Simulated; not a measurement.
## CsBr (Pm-3m): phonons at finite temperature

Aim: the vibrations and stability of CsBr with thermal and zero-point motion included.

Program: an electronic-structure code. Level of theory: DFT LDA, scalar-relativistic, plane waves, PAW. Results are calculated unless marked as measured.

Most raw output is cut from this account.

The database entry behind the starting cell differs from later determinations by our own check (0.1 to 0.3 % short, probably kX units), so it need not match the best structure at ambient conditions.

**1. The structure**

The structure is cubic, space group Pm-3m (No. 221). The conventional cell has a = 4.286 Å, b = 4.286 Å, c = 4.286 Å, α = 90.00°, β = 90.00°, γ = 90.00°. Nearest to Cs lie 8 Br at 3.71 Å. Br has 8 Cs at 3.71 Å nearest. Farther neighbours and most contacts between anions are not listed.

**2. Probe on a coarse mesh**

A cheap single point shows whether the cell is a metal or an insulator and how far it is from rest; that sets the k-mesh and the occupations of what follows.

The input, input.yaml:

```yaml
crystal:
  lattice:
    - [4.286, 0.0, 0.0]
    - [0.0, 4.286, 0.0]
    - [0.0, 0.0, 4.286]
  atoms:
    - { symbol: Cs, position: [0.0, 0.0, 0.0] }
    - { symbol: Br, position: [0.5, 0.5, 0.5] }
kpoints:
  mp_grid: { grid: [4, 4, 4] }
hamiltonian:
  xc: lda
scf:
  occupations: { method: gaussian, width: 0.1 }
output:
  forces: true
  stress: true
  eigenvalues: true
```

Run with:

```bash
$ dft run input.yaml --threads 18 --pin off --max-ram 92160MiB --backend cuda --events-out ev --progress --plain --runs-dir out --max-vram 78GiB
```

Elapsed: 0.9 s, on 1 × NVIDIA GB200 with 18 threads of Arm Neoverse V2, shared host; peak memory 0.92 GiB; 1.8 s of CPU time.

A gap read on the k-mesh alone can miss the band edges.

Numbers from this step:

```
pressure          : -1.668 GPa
gap on the k-mesh : 4.132 eV
volume per atom   : 39.37 Å³/atom
```

The start is under -1.7 GPa at this level and looks like an insulator or semiconductor on this mesh.

**3. Relaxation**

The vibrations must be taken about the equilibrium of this functional, not about the starting cell, so the structure is relaxed.

input.yaml, the sections that differ from step 2:

```yaml
kpoints:
  mp_grid: { grid: [6, 6, 6] }
scf:
  occupations: { method: gaussian, width: 0.02 }
relax:
  adjacent_minimum: "off"
  f_tol: 0.005
  max_steps: 80
  cell: { stress_tol: 0.05 }
# crystal, hamiltonian, output: as in step 2
```

The job ended after 2.6 s (1 × NVIDIA GB200 with 18 threads; peak memory 1 GiB).

Step by step:

```
step  energy less that of the first step (eV)  largest force component (eV/Å)  pressure (GPa)  volume (Å³)
   1                                   0.0000                          0.0000           -1.68        78.73
   2                                  -0.0302                          0.0000           -1.08        75.28
   3                                  -0.0449                          0.0000            0.35        69.81
   4                                  -0.0461                          0.0000            0.01        70.91
  5*                                  -0.0455                          0.0000            0.01        70.91
```

Relaxation steps marked * repeat the geometry before them on a plane-wave basis chosen anew for their cell, so energy and pressure can jump there.

The run keeps the 48 symmetry operations that it works with, so distortions that break them were not tested.

```
conventional cell, symmetrised  before  after  change
                         a (Å)   4.286  4.139  -3.4 %
                         b (Å)   4.286  4.139  -3.4 %
                         c (Å)   4.286  4.139  -3.4 %
              volume (Å³/atom)   39.37  35.45  -9.9 %
```

The relaxed structure:

```xyz
2
Lattice="4.1390 0.0000 0.0000 0.0000 4.1390 0.0000 0.0000 0.0000 4.1390" Properties=species:S:1:pos:R:3 pbc="T T T"
Cs    0.0000    0.0000    0.0000
Br    2.0695    2.0695    2.0695
```

This step gave:

```
pressure          : 0.009646 GPa
gap on the k-mesh : 4.528 eV
volume per atom   : 35.45 Å³/atom
```

The relaxation ends with a pressure of 0.01 GPa.

**4. A second relaxation**

The relaxation is run once more from where the first one ended, as the script does after a large change of volume or of the gap, with mesh and occupations reviewed.

Edit input.yaml of step 3 so:

```diff
@@ -2,5 +2,5 @@
   lattice:
-    - [4.286, 0.0, 0.0]
-    - [0.0, 4.286, 0.0]
-    - [0.0, 0.0, 4.286]
+    - [4.1390196403, 0.0, 0.0]
+    - [0.0, 4.1390196403, 0.0]
+    - [0.0, 0.0, 4.1390196403]
   atoms:
```

Wall time 1.5 s (1 × NVIDIA GB200 with 18 threads); peak memory 0.98 GiB; 2.6 s of CPU time.

Little changed from the start: no atom moved by 0.005 Å and no cell edge by 0.1 %.

Numbers from this step:

```yaml
pressure: 0.009644 GPa
```

**5. Relaxing to small residual forces and stress**

The thresholds are tightened for a last relaxation ahead of the phonons, and where mesh or smearing change with them the cell follows.

input.yaml, the sections that differ from step 4:

```yaml
scf:
  occupations: { method: fixed }
relax:
  adjacent_minimum: "off"
  f_tol: 0.001
  max_steps: 60
  cell: { stress_tol: 0.01 }
# crystal, kpoints, hamiltonian, output: as in step 4
```

The job ended after 1.4 s (1 × NVIDIA GB200 with 18 threads; peak memory 0.98 GiB; 2.3 s of CPU time).

Little changed from the start: no atom moved by 0.005 Å and no cell edge by 0.1 %.

Numbers from this step:

```yaml
pressure: 0.009643 GPa
```

The residual pressure is 0.0096 GPa, small enough for phonons.

**6. Self-consistent phonons**

Displacements are drawn from a Gaussian whose width depends on temperature, the forces on them update the Gaussian until it is self-consistent, and the free energy's curvature decides stability.

input.yaml, the sections that differ from step 5:

```yaml
kpoints:
  mp_grid: { grid: [3, 3, 3] }
output:
  stress: true
  eigenvalues: true
phonons:
  method: fd
  dielectric: false
  supercell: [3, 3, 3]
  temperatures: { t_max: 1000, t_step: 50 }
  qpath:
    path:
      - [[0.0, 0.0, 0.0], [0.0, 0.5, 0.0], [0.5, 0.5, 0.0], [0.0, 0.0, 0.0], [0.5, 0.5, 0.5], [0.0, 0.5, 0.0]]
      - [[0.5, 0.5, 0.0], [0.5, 0.5, 0.5]]
    npoints: 10
  self_consistent:
    temperatures: [100.0, 300.0]
    max_frames: 128
    max_frequency_error: 2.0
# crystal, hamiltonian, scf: as in step 5
# relax: removed
```

The job ended after 40 s (1 × NVIDIA GB200 with 18 threads; peak memory 2.2 GiB).

Numbers from this step:

* point group: m-3m
* frames solved: 24
* pressure of the lattice at rest: 0.09485 GPa

100 K; each column in its own order of rank; one wavevector of each set of like ones; translations left out; no LO-TO term. Modes at 100K, by row:

```
    q1      q2      q3  rank  harmonic (cm⁻¹)  gaussian (cm⁻¹)  gaussian error (cm⁻¹)  hessian (cm⁻¹)  hessian error (cm⁻¹)  path integral (cm⁻¹)  path integral error (cm⁻¹)
     0       0       0     1             80.3             82.9                      0            81.1                     0                    81                         0.1
     0       0       0     2             80.3             82.9                      0            81.1                     0                    81                         0.1
     0       0       0     3             80.3             82.9                      0            81.1                     0                    81                         0.1
     0       0  0.3333     1             37.7             38.9                      0            37.6                     0                  37.6                         0.1
     0       0  0.3333     2             37.7             38.9                      0            37.6                     0                  37.6                         0.1
     0       0  0.3333     3             64.9             65.8                      0            64.8                     0                  64.9                         0.1
     0       0  0.3333     4             72.2             74.4                      0            72.4                     0                  72.5                         0.2
     0       0  0.3333     5             72.2             74.4                      0            72.4                     0                  72.5                         0.2
     0       0  0.3333     6            107.5              109                      0           107.7                   0.1                 107.6                         0.1
     0  0.3333  0.3333     1             41.2             42.9                      0            41.6                     0                  41.6                         0.1
     0  0.3333  0.3333     2             43.5             43.5                      0            43.4                     0                  43.4                           0
     0  0.3333  0.3333     3             66.1             68.2                      0            66.3                     0                  66.3                         0.1
     0  0.3333  0.3333     4             67.6             68.7                      0            67.7                     0                  67.7                         0.1
     0  0.3333  0.3333     5             88.3             90.1                      0            88.5                     0                  88.5                         0.1
     0  0.3333  0.3333     6             89.5             92.1                      0            90.4                     0                  90.4                         0.1
0.3333  0.3333  0.3333     1             54.9               56                      0            54.9                     0                  54.9                           0
0.3333  0.3333  0.3333     2             54.9               56                      0            54.9                     0                  54.9                           0
0.3333  0.3333  0.3333     3             58.6             59.5                      0            58.7                     0                  58.7                           0
0.3333  0.3333  0.3333     4             84.1             86.2                      0            84.3                     0                  84.3                         0.1
0.3333  0.3333  0.3333     5             84.1             86.2                      0            84.3                     0                  84.3                         0.1
0.3333  0.3333  0.3333     6             84.4             86.6                      0            84.9                     0                  84.9                         0.1
```

300 K; each column in its own order of rank; one wavevector of each set of like ones; translations left out; no LO-TO term. Modes at 300K, by row:

```
    q1      q2      q3  rank  harmonic (cm⁻¹)  gaussian (cm⁻¹)  gaussian error (cm⁻¹)  hessian (cm⁻¹)  hessian error (cm⁻¹)  path integral (cm⁻¹)  path integral error (cm⁻¹)
     0       0       0     1             80.3             86.7                      0            81.9                   0.1                  81.8                         0.4
     0       0       0     2             80.3             86.7                      0            81.9                   0.1                  81.8                         0.4
     0       0       0     3             80.3             86.7                      0            81.9                   0.1                  81.8                         0.4
     0       0  0.3333     1             37.7             40.8                      0            37.4                     0                  37.1                         0.1
     0       0  0.3333     2             37.7             40.8                      0            37.4                     0                  37.1                         0.1
     0       0  0.3333     3             64.9             67.3                      0            64.9                     0                  64.7                         0.1
     0       0  0.3333     4             72.2             77.7                      0            72.5                     0                  72.1                         0.1
     0       0  0.3333     5             72.2             77.7                      0            72.5                     0                  72.1                         0.1
     0       0  0.3333     6            107.5            111.5                      0           107.8                   0.2                 107.7                         0.2
     0  0.3333  0.3333     1             41.2             43.6                      0            41.9                     0                  41.8                         0.1
     0  0.3333  0.3333     2             43.5             45.4                      0            43.3                     0                  43.2                           0
     0  0.3333  0.3333     3             66.1             70.3                      0            66.3                   0.1                  65.9                         0.1
     0  0.3333  0.3333     4             67.6             71.4                      0            67.6                     0                  67.4                         0.1
     0  0.3333  0.3333     5             88.3             92.9                      0            88.7                     0                  88.6                         0.1
     0  0.3333  0.3333     6             89.5             96.1                      0            91.6                     0                  91.4                         0.1
0.3333  0.3333  0.3333     1             54.9             57.7                      0            54.8                     0                  54.6                         0.1
0.3333  0.3333  0.3333     2             54.9             57.7                      0            54.8                     0                  54.6                         0.1
0.3333  0.3333  0.3333     3             58.6             60.8                      0            58.8                   0.1                  58.7                         0.1
0.3333  0.3333  0.3333     4             84.1             89.4                      0            84.5                   0.1                  84.2                         0.1
0.3333  0.3333  0.3333     5             84.1             89.4                      0            84.5                   0.1                  84.2                         0.1
0.3333  0.3333  0.3333     6             84.4             90.1                      0            85.6                     0                  85.4                         0.2
```

By temperature, by row:

```
T (K)  verdict  pressure (GPa)  error (GPa)  vibrational free energy (eV/cell)  entropy (J/mol-cell/K)  free energy beyond the Gaussian (eV/cell)  mean-square displacement of the first Cs, sum over three axes, rings (Å²)  rings doubtful
  100   stable          0.3489      7.50e-4                           -9.61e-4                   53.53                                   -3.65e-4                                                                    0.02018           false
  300   stable          0.7645       0.0014                            -0.1731                   103.8                                   -0.00301                                                                    0.05815           false
```

The lowest frequency on the supercell's wavevectors (translations apart) by temperature:

```
temperature (K)  harmonic (cm⁻¹)  gaussian (cm⁻¹)  hessian (cm⁻¹)  path integral (cm⁻¹)
          100.0             37.7             38.9            37.6                  37.6
          300.0             37.7             40.8            37.4                  37.1
```

Free-energy Hessian at 300 K, interpolated by phonopy, no LO-TO term. The phonon branches at the labelled points (cm⁻¹):

```
    point  branch 1  branch 2  branch 3  branch 4  branch 5  branch 6
        Γ         0         0         0        82        82        82
  halfway        29        29        48        76        76       103
        X        46        46        67        67        87       106
  halfway        45        52        63        65        87        98
        M        43        52        52        62        91        91
  halfway        31        36        66        72        89        92
        Γ         0         0         0        82        82        82
  halfway        43        43        64        83        85        85
        R        64        64        64        86        86        86
  halfway        50        55        59        76        84        93
        X        46        46        67        67        87       106
jump to M        43        52        52        62        91        91
  halfway        54        58        58        75        89        89
        R        64        64        64        86        86        86
```

On this path the spectrum ends at 109 cm⁻¹ (between Γ and X). The lowest value on the path is -3.9 cm⁻¹ between M and Γ (imaginary, drawn negative).

**7. Outcome**

| Quantity | Value |
| --- | --- |
| 100 K | stable; softest mode 37.6 cm⁻¹ (harmonic 37.7); pressure 0.349 GPa |
| 300 K | stable; softest mode 37.4 cm⁻¹ (harmonic 37.7); pressure 0.764 GPa |

At fixed cell CsBr is judged stable at 100 K and stable at 300 K. The crystal is harmonically stable on these wavevectors; at fixed cell its lowest frequency is 37.7 cm⁻¹ in the harmonic picture and 37.4 cm⁻¹ from the free energy at 300 K. The free-energy curvature lies below the Gaussian's frequency because the cubic (bubble) term lowers it; of these two only the curvature can turn negative. Between the supercell's wavevectors the interpolated curvature still turns negative (4i cm⁻¹), which interpolation from a small supercell can cause. At 300 K the largest relative shift among harmonically stable modes above 20 cm⁻¹ that exceeds three times its error is at q = (0, 0.3333, 0.3333): 89.5 cm⁻¹ becomes 91.6 cm⁻¹, matching modes by rank. The pressure column includes 0.095 GPa of the lattice at rest on the supercell's coarser k-mesh; in the Gaussian the ions' motion adds +0.67 GPa at 300 K, from the supercell's own modes alone. The cell is held fixed, the 54-atom supercell samples only its own wavevectors, and LO–TO splitting and linewidths are not included; the verdicts are statistical. The PAW files were made for PBE and are used here under another functional, for which the program regenerates the frozen cores. The cell of these runs is 10 % smaller in volume than the database cell; frequencies and all that rests on them shift with it.

[Logs are printed without paths, hosts, clocks, repeated set-up lines and the standing remarks that a program may print on its own settings, such as how far it seeks lower states.]

[Hosts, paths, dates, database ids (printed as entryN), source tags and the programs' standing remarks are cut or masked in the printed files.]

[A step with changed settings may run another functional than the one named; its input shows which.]
